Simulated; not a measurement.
**Magnetic state of NiI2 from several starts**

Aim: find out whether NiI2 carries moments, and which collinear order costs least.

Calculated with an electronic-structure code; PBEsol with U = 6 eV on Ni d; plane-wave spin-polarised DFT, collinear, PAW, self-consistent single point; PAW set soft_1.

The database entry behind the starting cell differs from later determinations by our own check (an axis about 0.9 % short against later determinations), so it need not match the best structure at ambient conditions.

In doubt: couplings from runs with rigid moments are approximate, which bears on exchange couplings and what follows from them.

**1. Set-up**

It takes space group R-3m (No. 166, trigonal). Conventional cell: a = 3.892 Å, b = 3.892 Å, c = 19.634 Å, α = 90.00°, β = 90.00°, γ = 120.00°. Nearest to Ni lie 6 I at 2.78 Å. I has 3 Ni at 2.78 Å nearest. Farther neighbours and most contacts between anions are not listed.

**2. Start 1: ferro +**

The first start has every moment pointing the same way.

Contents of input.yaml:

```yaml
crystal:
  lattice:
    - [1.946, 1.1235236238, 6.5446666667]
    - [-1.946, 1.1235236238, 6.5446666667]
    - [0.0, -2.2470472477, 6.5446666667]
  atoms:
    - { symbol: Ni, position: [0.0, 0.0, 0.0], spin: 2.0 }
    - { symbol: I, position: [0.25, 0.25, 0.25] }
    - { symbol: I, position: [0.75, 0.75, 0.75] }
magnetization:
  spin_polarized: true
kpoints:
  mp_grid: { grid: [8, 8, 8] }
hamiltonian:
  xc: pbesol
  hubbard:
    sites: [{ species: Ni, l: d, u_eff: 6.0 }]
    projectors: ortho-atomic
  pseudopotentials: { kind: paw, paw: { folder: soft_1 }, xc_functional: pbe }
scf:
  occupations: { method: fermi_dirac, width: 0.05 }
checkpoint:
  write: ground.run
  compress: false
  write_wavefunctions: false
  write_every: 100000
```

Command:

```sh
> dft run input.yaml --threads 4 --pin off --max-ram 8192MiB --backend cpu --events-out ev --progress --plain --runs-dir out
```

Numbers of over 12 decimals in the logs are rounded to 6 here.

Output:

```text
basis.fft_grid_basis auto: the FFT boxes are laid along the combinations [[1, 0, -1], [0, 1, -1], [0, 0, 1]] of the cell's own vectors, 3.892, 3.892 and 6.920 Å long. The dense box has 27×27×48 points. Along the cell's own vectors, as sized, it would have 48×48×48, 3.16 times as many. Of the 12 symmetry operations that the crystal satisfies within crystal.symmetry.tolerance (time reversal apart; of a slab, those that [...]
Engine: dft, aarch64-unknown-linux-gnu
Pseudopotentials: kind: paw
Pseudopotential: Ni, paw, valence charge 18, recommended cutoff 420 eV (normal), soft_1/Ni.paw
Pseudopotential: I, paw, valence charge 17, recommended cutoff 420 eV (normal), soft_1/I.paw
Functional definition: PBEsol
  exchange = pbesol_x
  correlation = pbesol_c
Crystal: 3 atoms, lattice volume = 85.855 Å³
Basis set: ecut = 420 eV, 1713 PW (Γ), FFT grids on a1−a3, a2−a3, a3
Bands: 33, of which v1, the nominal top of the filled ones, is band 26 counted from 1 (25 counted from 0)
Symmetry: 12 space group operations
Space group: R-3m (ITA 166), of the structure as read, at distance tolerance 4.4e-5 Å
Magnetic group: BNS 166.97 (UNI 1327), of the structure as read, at distance tolerance 4.4e-5 Å
k-points: 65 of 512
Non-local potential: Ni, projectors of the file, l = 0: 3, l = 1: 2, l = 2: 3, l = 3: 1
Non-local potential: I, projectors of the file, l = 0: 2, l = 1: 2, l = 2: 2, l = 3: 1
PAW form: soft (Blöchl's): semilocal exchange-correlation on the pseudo side does not see the compensation charge
PAW frozen core: Ni, regenerated for the run's functional, and the local potential with it (the file was generated under x = pbe(κ = 0.804, μ = 0.219515), c = pbe(β = 0.066725))
PAW frozen core: I, regenerated for the run's functional, and the local potential with it (the file was generated under x = pbe(κ = 0.804, μ = 0.219515), c = pbe(β = 0.066725))
PAW one-centre angular grid: Ni, 590 points (default); XC on 64 Gauss nodes
PAW one-centre angular grid: I, 590 points (default); XC on 64 Gauss nodes
Initial density: superposition of atomic densities (chi_scale 0.1, normalization cell, long waves kept (reshape's long-wave potential 0.11 eV rms))
Starting moments: Σ|m| = 2 μB on 1 of 3 sites
Initial wavefunctions: pseudopotential atomic-orbital guess
Functional: x = pbesol(κ = 0.804, μ = 0.123457), c = pbesol(β = 0.046)
SCF iter   1: F=—  HF=-20674.175484 eV  |F-HF|=—  |Δ(HF+E_count)|=         —  Δρ=2.06e-1 (↑2.58e-2 ↓2.06e-1)  dr2=4.84e1  dr2_m=7.04e0  M=0.311 μB ∫|m|=0.336 μB  β_m=0.30  ethr=3.10e-3  ⟨swp⟩=8.6  Hψ=20932  notcnv=0  defer=15
preconditioner: auto → Kerker (q_TF=auto, 2.510 Å⁻¹)  [metal: Δε(μ)=0.010 eV  Ē_g=11.701 eV  σ=0.050 eV  W_gap=0.05  n_scr=28 (ndim 8)  ℏωp=19.6 eV  f_vac=0.045  D(μ)=3.79/eV (n_scr^D=28)]
spin=Collinear: Kerker preconditioning applied to the charge; magnetization (m = ρ↑ − ρ↓) channel mixes plain (no charge-response kernel on spin).
SCF iter   2: F=—  HF=-20668.574773 eV  |F-HF|=—  |Δ(HF+E_count)|=    5.60e0  Δρ=5.68e-2 (↑3.91e-2 ↓5.68e-2)  dr2=7.80e0  dr2_m=1.37e0  M=0.969 μB ∫|m|=1.014 μB  β_m=0.30  ethr=3.10e-3  ⟨swp⟩=3.5  Hψ=11428  notcnv=0  defer=166
SCF iter   3: F=—  HF=-20667.684483 eV  |F-HF|=—  |Δ(HF+E_count)|=   8.90e-1  Δρ=2.70e-2 (↑2.70e-2 ↓2.48e-2)  dr2=2.71e0  dr2_m=2.92e-1  M=1.282 μB ∫|m|=1.322 μB  β_m=0.30  ethr=3.10e-3  ⟨swp⟩=3.1  Hψ=6277  notcnv=0  defer=169
SCF iter   4: F=—  HF=-20667.414506 eV  |F-HF|=—  |Δ(HF+E_count)|=   2.70e-1  Δρ=2.88e-2 (↑8.53e-3 ↓2.88e-2)  dr2=6.06e-1  dr2_m=1.81e-1  M=1.849 μB ∫|m|=1.874 μB  β_m=1.00  ethr=3.10e-3  ⟨swp⟩=3.3  Hψ=9646  notcnv=0  defer=167
SCF iter   5: F=—  HF=-20667.746629 eV  |F-HF|=—  |Δ(HF+E_count)|=   3.32e-1  Δρ=1.39e-2 (↑5.44e-3 ↓1.39e-2)  dr2=3.01e-1  dr2_m=1.98e-2  M=1.968 μB ∫|m|=2.015 μB  β_m=1.00  ethr=1.16e-3  ⟨swp⟩=2.3  Hψ=5804  notcnv=0  defer=167
SCF iter   6: F=—  HF=-20667.999225 eV  |F-HF|=—  |Δ(HF+E_count)|=   2.53e-1  Δρ=4.48e-2 (↑1.10e-2 ↓4.48e-2)  dr2=2.46e0  dr2_m=2.34e-1  M=1.745 μB ∫|m|=1.801 μB  β_m=0.30  ethr=5.80e-4  ⟨swp⟩=3.9  Hψ=9861  notcnv=0  defer=166
SCF iter   7: F=—  HF=-20667.918374 eV  |F-HF|=—  |Δ(HF+E_count)|=   8.09e-2  Δρ=1.39e-2 (↑6.53e-3 ↓1.39e-2)  dr2=1.41e-1  dr2_m=7.39e-2  M=1.995 μB ∫|m|=2.047 μB  β_m=1.00  ethr=5.80e-4  ⟨swp⟩=3.2  Hψ=7757  notcnv=0  defer=165
SCF iter   8: F=—  HF=-20668.051007 eV  |F-HF|=—  |Δ(HF+E_count)|=   1.33e-1  Δρ=2.67e-3 (↑1.59e-3 ↓2.67e-3)  dr2=6.87e-3  dr2_m=5.55e-4  M=1.993 μB ∫|m|=2.040 μB  β_m=0.30  ethr=2.72e-4  ⟨swp⟩=3.0  Hψ=7158  notcnv=0  defer=164
SCF iter   9: F=—  HF=-20668.152534 eV  |F-HF|=—  |Δ(HF+E_count)|=   1.02e-1  Δρ=1.79e-3 (↑1.54e-3 ↓1.79e-3)  dr2=2.64e-3  dr2_m=1.52e-3  M=1.997 μB ∫|m|=2.045 μB  β_m=1.00  ethr=1.32e-5  ⟨swp⟩=2.0  Hψ=8818  notcnv=0  defer=164
SCF iter  10: F=—  HF=-20668.224023 eV  |F-HF|=—  |Δ(HF+E_count)|=   7.15e-2  Δρ=1.28e-2 (↑2.09e-3 ↓1.28e-2)  dr2=1.96e-1  dr2_m=2.27e-2  M=2.000 μB ∫|m|=2.049 μB  β_m=1.00  ethr=5.08e-6  ⟨swp⟩=2.1  Hψ=7244  notcnv=0  defer=164
[...]
spin-set hold released at iteration 12 (site moments contracting): the magnetisation degrees of freedom join the quasi-Newton model from the next iteration; the mixer history was flushed
[...]
SCF iter  17: F=—  HF=-20668.327229 eV  |F-HF|=—  |Δ(HF+E_count)|=   1.62e-4  Δρ=6.92e-4 (↑2.30e-4 ↓6.92e-4)  dr2=4.42e-4  dr2_m=5.19e-5  M=2.000 μB ∫|m|=2.043 μB  β_m=0.90  ethr=2.63e-6  ⟨swp⟩=1.9  Hψ=4555  notcnv=0  defer=164
SCF iter  18: F=—  HF=-20668.327193 eV  |F-HF|=—  |Δ(HF+E_count)|=   3.63e-5  Δρ=2.75e-4 (↑7.01e-5 ↓2.75e-4)  dr2=1.21e-4  dr2_m=9.29e-6  M=2.000 μB ∫|m|=2.043 μB  β_m=0.95  ethr=8.50e-7  ⟨swp⟩=2.0  Hψ=7394  notcnv=0  defer=164
SCF iter  19: F=—  HF=-20668.327191 eV  |F-HF|=—  |Δ(HF+E_count)|=   2.38e-6  Δρ=3.54e-5 (↑2.62e-5 ↓3.54e-5)  dr2=4.85e-6  dr2_m=2.01e-7  M=2.000 μB ∫|m|=2.043 μB  β_m=0.95  ethr=2.32e-7  ⟨swp⟩=1.7  Hψ=4676  notcnv=0  defer=164
SCF iter  20: F=—  HF=-20668.327192 eV  |F-HF|=—  |Δ(HF+E_count)|=   1.15e-6  Δρ=2.32e-5 (↑7.90e-6 ↓2.32e-5)  dr2=8.75e-7  dr2_m=6.23e-8  M=2.000 μB ∫|m|=2.043 μB  β_m=0.98  ethr=9.33e-9  ⟨swp⟩=2.0  Hψ=6371  notcnv=0  defer=164
SCF iter  21: F=-20668.327192 eV  HF=-20668.327192 eV  |F-HF|=2.29e-8  |Δ(HF+E_count)|=   2.86e-7  Δρ=3.48e-6 (↑2.18e-6 ↓3.48e-6)  dr2=2.54e-8  dr2_m=2.27e-9  M=2.000 μB ∫|m|=2.043 μB  ethr=1.92e-10  ⟨swp⟩=2.0  Hψ=11714  notcnv=0
SCF 1 converged in 21 iterations: F = -20668.327192 eV  dr2 = 2.54e-8
  greatest PAW one-centre occupation: 1.001 electrons in one spin orbital (limit 2), on the Ni atom at site 0 (counted from 0), in its partial waves of l = 1
Symmetry: 6 space group operations
k-points: 90 of 512
Initial density: read from a saved state, or passed on in memory by an earlier SCF of this step, an earlier step, the calling program or the single point that the run made first
Starting moments: Σ|m| = 2 μB on 1 of 3 sites; this step starts from the density that it was given
Initial wavefunctions: those read from a saved state, or passed on in memory by an earlier step or the calling program
iter 1 solved again at ethr=4.87e-11 eV; its pass at ethr=1.92e-6 eV (dr2=2.53e-8 eV) is discarded
SCF iter   1: F=—  HF=-20668.327192 eV  |F-HF|=—  |Δ(HF+E_count)|=         —  Δρ=3.48e-6 (↑2.17e-6 ↓3.48e-6)  dr2=2.53e-8  dr2_m=2.29e-9  M=2.000 μB ∫|m|=2.043 μB  ethr=4.87e-11  ⟨swp⟩=1.0  Hψ=32966  notcnv=0
preconditioner: auto → Resta (q_TF=auto, 2.510 Å⁻¹)  ε∞=4.3  [insulator: Δε(μ)=0.782 eV  Ē_g=10.802 eV  σ=0.050 eV  W_gap=1.00  n_scr=28 (ndim 8)  ℏωp=19.6 eV  f_vac=0.058  D(μ)=0.00/eV (n_scr^D=0)  ε∞_Penn≈4.3]
spin=Collinear: Resta preconditioning applied to the charge; magnetization (m = ρ↑ − ρ↓) channel mixes plain (no charge-response kernel on spin).
SCF iter   2: F=—  HF=-20668.325328 eV  |F-HF|=—  |Δ(HF+E_count)|=   1.86e-3  Δρ=3.52e-3 (↑9.91e-4 ↓3.52e-3)  dr2=1.78e-2  dr2_m=1.30e-3  M=2.000 μB ∫|m|=2.042 μB  ethr=1.92e-6  ⟨swp⟩=1.0  Hψ=28759  notcnv=0
SCF iter   3: F=—  HF=-20668.327192 eV  |F-HF|=—  |Δ(HF+E_count)|=   1.86e-3  Δρ=2.28e-4 (↑6.56e-5 ↓2.28e-4)  dr2=6.96e-5  dr2_m=5.42e-6  M=2.000 μB ∫|m|=2.043 μB  ethr=1.92e-6  ⟨swp⟩=1.0  Hψ=13230  notcnv=0
SCF iter   4: F=-20668.327192 eV  HF=-20668.327192 eV  |F-HF|=1.00e-8  |Δ(HF+E_count)|=   5.09e-7  Δρ=2.71e-6 (↑9.17e-7 ↓2.71e-6)  dr2=1.20e-8  dr2_m=7.12e-10  M=2.000 μB ∫|m|=2.043 μB  ethr=1.92e-10  ⟨swp⟩=1.7  Hψ=12975  notcnv=0
SCF 2 converged in 4 iterations: F = -20668.327192 eV  dr2 = 1.20e-8
an SCF along what the orbitals of the run's state read of its open shells (or to have them read: on a GPU, or by another smearing), with 6 of the crystal's symmetry operations given up (90 k-points in place of 65), reached no lower state that the run goes on to. This is no proof of a minimum
SCF converged after 21 iterations
Magnetization: 2.0000 μB (27.0000 up, 25.0000 down)
Absolute magnetization: 2.0405 μB (∫|ρ↑−ρ↓|, with the PAW one-centre terms)
Spin contamination: 0.0035 ħ² per cell (⟨S²⟩ above its minimum at these occupations)
Per-site moments (μB) at R_I (Å): [(1.491933, 1.146591), (0.162373, 1.146591), (0.162373, 1.146591)]
Free energy (F): -20668.327192 eV
Harris-Foulkes:  -20668.327192 eV  (|F-HF|=2.29e-8)
Internal energy: -20668.327177 eV  (E = F + TS)
E sigma→0 (E₀):  -20668.327185 eV
Entropy (-TS):   -0.000015 eV (-0.005 meV/atom)
Fermi energy:    8.575573 eV
--- Per-component energies (eV) ---
  E_band       = -1176.696361
  E_kinetic    = 651.396568
  E_local      = -8665.942989  (includes V_loc(G=0)·N_el)
  E_nonlocal   = 124.350132
  E_hartree    = 4177.507625
  E_xc         = -323.676051
  E_vxc        = -363.323527  (∫ρ·V_xc dr)
  E_hubbard    = 1.331332  (on-site DFT+U / exact-exchange correction)
  E_vhub       = -22.963864  (the Hubbard potential's part of the band-sum identity)
  E_paw        = -11030.637286  (= ΣΔE_a)
  E_vpaw       = -1255.228406  (= ΣTr[D̂ρ^β])
  E_aug_tail   = -0.004003  (compensation charges beyond the density's cutoff)
  E_ewald      = -5603.674067
  E_core_change = 1.021561  (= ΣΔE_core)
  E_smearing   = -0.000015  (= −TS)
  E_closure    = -0.000000  (closes the sum)
  Σ components = -20668.327192   (vs F -20668.327192, Δ=0.00e0)
Occupation matrices written to <dir>
```

It took 29 s on 4 threads of Arm Neoverse V2, shared host; peak memory 1.1 GiB; 1.9 min of CPU time.

Site moment by atom:

| atom | site moment (μB) |
| --- | --- |
| Ni1 | 1.49 |
| I2 | 0.16 |
| I3 | 0.16 |

The run ends ferromagnetic, with moments up to 1.49 μB.

**3. Run 2 (antiferro q=(0,0,1/2) +−)**

Wavevectors q are in fractions of the reciprocal vectors of the first cell as typed.

Opposed moments come next; the k mesh has the same density, so that energies compare.

To compare like with like, the orbital state of the lowest run so far is carried over.

The cell is doubled to 6 atoms to hold this order.

Contents of input.yaml:

```yaml
crystal:
  lattice:
    - [1.946, 1.1235236238, 6.5446666667]
    - [-1.946, 1.1235236238, 6.5446666667]
    - [0.0, -4.4940944954, 13.0893333334]
  atoms:
    - { symbol: Ni, position: [0.0, 0.0, 0.0], spin: 2.0 }
    - { symbol: Ni, position: [0.0, 0.0, 0.5], spin: -2.0 }
    - { symbol: I, position: [0.25, 0.25, 0.125] }
    - { symbol: I, position: [0.25, 0.25, 0.625] }
    - { symbol: I, position: [0.75, 0.75, 0.375] }
    - { symbol: I, position: [0.75, 0.75, 0.875] }
magnetization:
  spin_polarized: true
kpoints:
  mp_grid: { grid: [8, 8, 4] }
hamiltonian:
  xc: pbesol
  hubbard:
    occupation_matrices:
      a0_more:
        matrix:
          - [0.9967, 0.0, 0.0, 0.0, 0.0]
          - [0.0, 0.9975, 0.0, 0.0, -0.0004]
          - [0.0, 0.0, 0.9975, -0.0004, 0.0]
          - [0.0, 0.0, -0.0004, 0.9968, 0.0]
          - [0.0, -0.0004, 0.0, 0.0, 0.9968]
      a0_less:
        matrix:
          - [0.9937, 0.0, 0.0, 0.0, 0.0]
          - [0.0, 0.5081, 0.0, 0.0, 0.3269]
          - [0.0, 0.0, 0.5081, 0.3269, 0.0]
          - [0.0, 0.0, 0.3269, 0.7735, 0.0]
          - [0.0, 0.3269, 0.0, 0.0, 0.7735]
    sites:
      - { site: 0, l: d, u_eff: 6.0, starting_ns: [{ spin: up, occupation_matrix: a0_more }, { spin: down, occupation_matrix: a0_less }] }
      - { site: 1, l: d, u_eff: 6.0, starting_ns: [{ spin: up, occupation_matrix: a0_less }, { spin: down, occupation_matrix: a0_more }] }
    projectors: ortho-atomic
  pseudopotentials: { kind: paw, paw: { folder: soft_1 }, xc_functional: pbe }
scf:
  occupations: { method: fermi_dirac, width: 0.05 }
  lower_state_search: "off"
checkpoint:
  write: ground.run
  compress: false
  write_wavefunctions: false
  write_every: 100000
```

Output:

```text
[...]
Crystal: 6 atoms, lattice volume = 171.709 Å³
Basis set: ecut = 420 eV, 3379 PW (Γ)
Bands: 65, of which v1, the nominal top of the filled ones, is band 52 counted from 1 (51 counted from 0)
Symmetry: 4 space group operations
[...]
k-points: 78 of 256
[...]
Starting moments: Σ|m| = 4 μB on 2 of 6 sites
Starting magnetic order: antiferromagnet; a translation exchanges its spin sublattices: spin-degenerate at every k-point
[...]
SCF iter   1: F=—  HF=-41347.260454 eV  |F-HF|=—  |Δ(HF+E_count)|=         —  Δρ=1.42e-1 (↑1.42e-1 ↓1.42e-1)  dr2=9.24e1  dr2_m=1.31e1  M=0.000 μB ∫|m|=0.734 μB  β_m=0.30  ethr=3.10e-3  ⟨swp⟩=7.5  Hψ=21152  notcnv=0  defer=116
[...]
SCF iter  17: F=-41336.660016 eV  HF=-41336.660016 eV  |F-HF|=8.16e-9  |Δ(HF+E_count)|=   2.20e-7  Δρ=2.15e-6 (↑2.15e-6 ↓2.15e-6)  dr2=7.15e-9  dr2_m=3.50e-9  M=0.000 μB ∫|m|=3.645 μB  ethr=9.62e-11  ⟨swp⟩=1.9  Hψ=15303  notcnv=0
SCF 1 converged in 17 iterations: F = -41336.660016 eV  dr2 = 7.15e-9
[...]
SCF converged after 17 iterations
Magnetization: 0.0000 μB (52.0000 up, 52.0000 down)
Absolute magnetization: 3.6185 μB (∫|ρ↑−ρ↓|, with the PAW one-centre terms)
[...]
Per-site moments (μB) at R_I (Å): [(1.484935, 1.146591), (-1.484935, 1.146591), (0.053365, 1.146591), (-0.053365, 1.146591), (-0.053365, 1.146591), (0.053365, 1.146591)]
Free energy (F): -41336.660016 eV
[...]
Internal energy: -41336.660009 eV  (E = F + TS)
E sigma→0 (E₀):  -41336.660013 eV
Entropy (-TS):   -0.000007 eV (-0.001 meV/atom)
Fermi energy:    8.590948 eV
[...]
--- Specified on-site occupations, and those of the state reported ---
  electrons in the specified blocks: 17.0844 specified, 17.0933 found
  site 0 (l=d) ↓: largest change of an orbital's occupation 0.0143; electrons 3.5569 specified, 3.5625 found; spectral distance 0.0156
  site 1 (l=d) ↑: largest change of an orbital's occupation 0.0143; electrons 3.5569 specified, 3.5625 found; spectral distance 0.0156
[...]
Occupation matrices written to <dir>
```

Run time: 24 s. Hardware: 4 threads; peak memory 1.3 GiB.

Site moment by atom:

| atom | site moment (μB) |
| --- | --- |
| Ni1 | 1.48 |
| Ni2 | -1.48 |
| I3 | 0.05 |
| I4 | -0.05 |
| I5 | -0.05 |
| I6 | 0.05 |

The run ends antiferromagnetic, with moments up to 1.48 μB, 0.939 meV an atom below the first run in free energy.

**4. Start 3: ferro +**

The density is converged from the given moments; the state reached depends on that start.

An open shell under U can end in several orbital states, so this order is run again from the occupation matrices of the lowest run so far.

Contents of input.yaml:

```yaml
crystal:
  lattice:
    - [1.946, 1.1235236238, 6.5446666667]
    - [-1.946, 1.1235236238, 6.5446666667]
    - [0.0, -2.2470472477, 6.5446666667]
  atoms:
    - { symbol: Ni, position: [0.0, 0.0, 0.0], spin: 2.0 }
    - { symbol: I, position: [0.25, 0.25, 0.25] }
    - { symbol: I, position: [0.75, 0.75, 0.75] }
magnetization:
  spin_polarized: true
kpoints:
  mp_grid: { grid: [8, 8, 8] }
hamiltonian:
  xc: pbesol
  hubbard:
    occupation_matrices:
      a0_more:
        matrix:
          - [0.9965, 0.0, 0.0, -0.0001, 0.0]
          - [0.0, 0.9973, 0.0, 0.0, -0.0003]
          - [0.0, 0.0, 0.9974, -0.0003, 0.0]
          - [-0.0001, 0.0, -0.0003, 0.9966, 0.0]
          - [0.0, -0.0003, 0.0, 0.0, 0.9964]
      a0_less:
        matrix:
          - [0.9938, 0.0, 0.0017, -0.001, 0.0]
          - [0.0, 0.5207, 0.0, 0.0, 0.3222]
          - [0.0017, 0.0, 0.5045, 0.3315, 0.0]
          - [-0.001, 0.0, 0.3315, 0.769, 0.0]
          - [0.0, 0.3222, 0.0, 0.0, 0.7745]
    sites:
      - { site: 0, l: d, u_eff: 6.0, starting_ns: [{ spin: up, occupation_matrix: a0_more }, { spin: down, occupation_matrix: a0_less }] }
    projectors: ortho-atomic
  pseudopotentials: { kind: paw, paw: { folder: soft_1 }, xc_functional: pbe }
scf:
  occupations: { method: fermi_dirac, width: 0.05 }
  lower_state_search: "off"
checkpoint:
  write: ground.run
  compress: false
  write_wavefunctions: false
  write_every: 100000
```

Output:

```text
Warning: crystal.symmetry: narrowed to the stabiliser of the occupation matrices — unitary ops 12 → 4; lowered by the specified shell (site 0, l: d); largest admitted image defect 4.4e-16, smallest excluded 1.2e-2 — at a splitting's scale: the group the occupation matrices' own texture admits
[...]
Crystal: 3 atoms, lattice volume = 85.855 Å³
[...]
Free energy (F): -20668.327192 eV
[...]
Internal energy: -20668.327177 eV  (E = F + TS)
E sigma→0 (E₀):  -20668.327185 eV
Entropy (-TS):   -0.000015 eV (-0.005 meV/atom)
Fermi energy:    8.575557 eV
[...]
--- Specified on-site occupations, and those of the state reported ---
  electrons in the specified blocks: 8.5467 specified, 8.5421 found
[...]
Occupation matrices written to <dir>
[key lines of the parts left out:]
SCF converged after 18 iterations
Magnetization: 2.0000 μB (27.0000 up, 25.0000 down)
```

Wall time 22 s (4 threads); peak memory 0.79 GiB.

Site moment by atom:

| atom | site moment (μB) |
| --- | --- |
| Ni1 | 1.49 |
| I2 | 0.16 |
| I3 | 0.16 |

The run ends ferromagnetic, with moments up to 1.49 μB.

It ends on the same state as the earlier run of this order.

**5. The states side by side**

Lowest of the starts tried; no proof of the ground state. Ranking, by row:

| typed order | final state | order kept | energy over the lowest (meV an atom) | energy (meV a magnetic atom) | largest moment (μB) | net moment (μB a cell) | atoms |
| --- | --- | --- | --- | --- | --- | --- | --- |
| antiferro q=(0,0,1/2) +- | antiferromagnetic | yes | 0 | 0 | 1.485 | 0 | 6 |
| ferro + | ferromagnetic | yes | 0.939 | 2.816 | 1.492 | 2 | 3 |

**6. What came out**

| Item | Value |
| --- | --- |
| lowest state found | antiferromagnetic (typed antiferro q=(0,0,1/2) +−) |
| largest site moment in that state | 1.48 μB |
| net moment a cell in that state | 0 μB |
| next state | ferromagnetic, 2.82 meV a magnetic atom higher |

In words: Of the runs that finished, the antiferromagnetic state from the start «antiferro q=(0,0,1/2) +−» lies lowest, with moments up to 1.48 μB, 2.8 meV a magnetic atom below the next, a ferromagnetic state. The moments on Ni change by no more than 1 % between the orders, so they keep their size. A coupling run on the lowest state with moments reads a negative rotation (-20 meV a cell at q = (0.00, 0.25, -0.50) of its cell, a point of a coarse mesh), so another order, collinear or not, may lie lower; for orders in the ranking the self-consistent energies outweigh this reading.

**Limits.** Only 2 distinct collinear end states were compared; further patterns, canted and longer-period orders are not in the ranking. The cell is a database entry; whether it is the phase that this substance takes at low temperature was not checked, so the results belong to this structure alone. The program's own search for lower states was off in the run that this rests on.

[Logs and program files are shortened in this print: banners, set-up blocks, solver, clock and traceback lines can be left out without a mark of their own.]

[Logs are printed without paths, hosts, clocks, repeated set-up lines and the standing remarks that a program may print on its own settings, such as how far it seeks lower states.]

[Hosts, paths, dates, database ids (printed as entryN), source tags and the programs' standing remarks are cut or masked in the printed files.]

[Where a cell is said to come from a database of computed structures, the database is the Materials Project.]
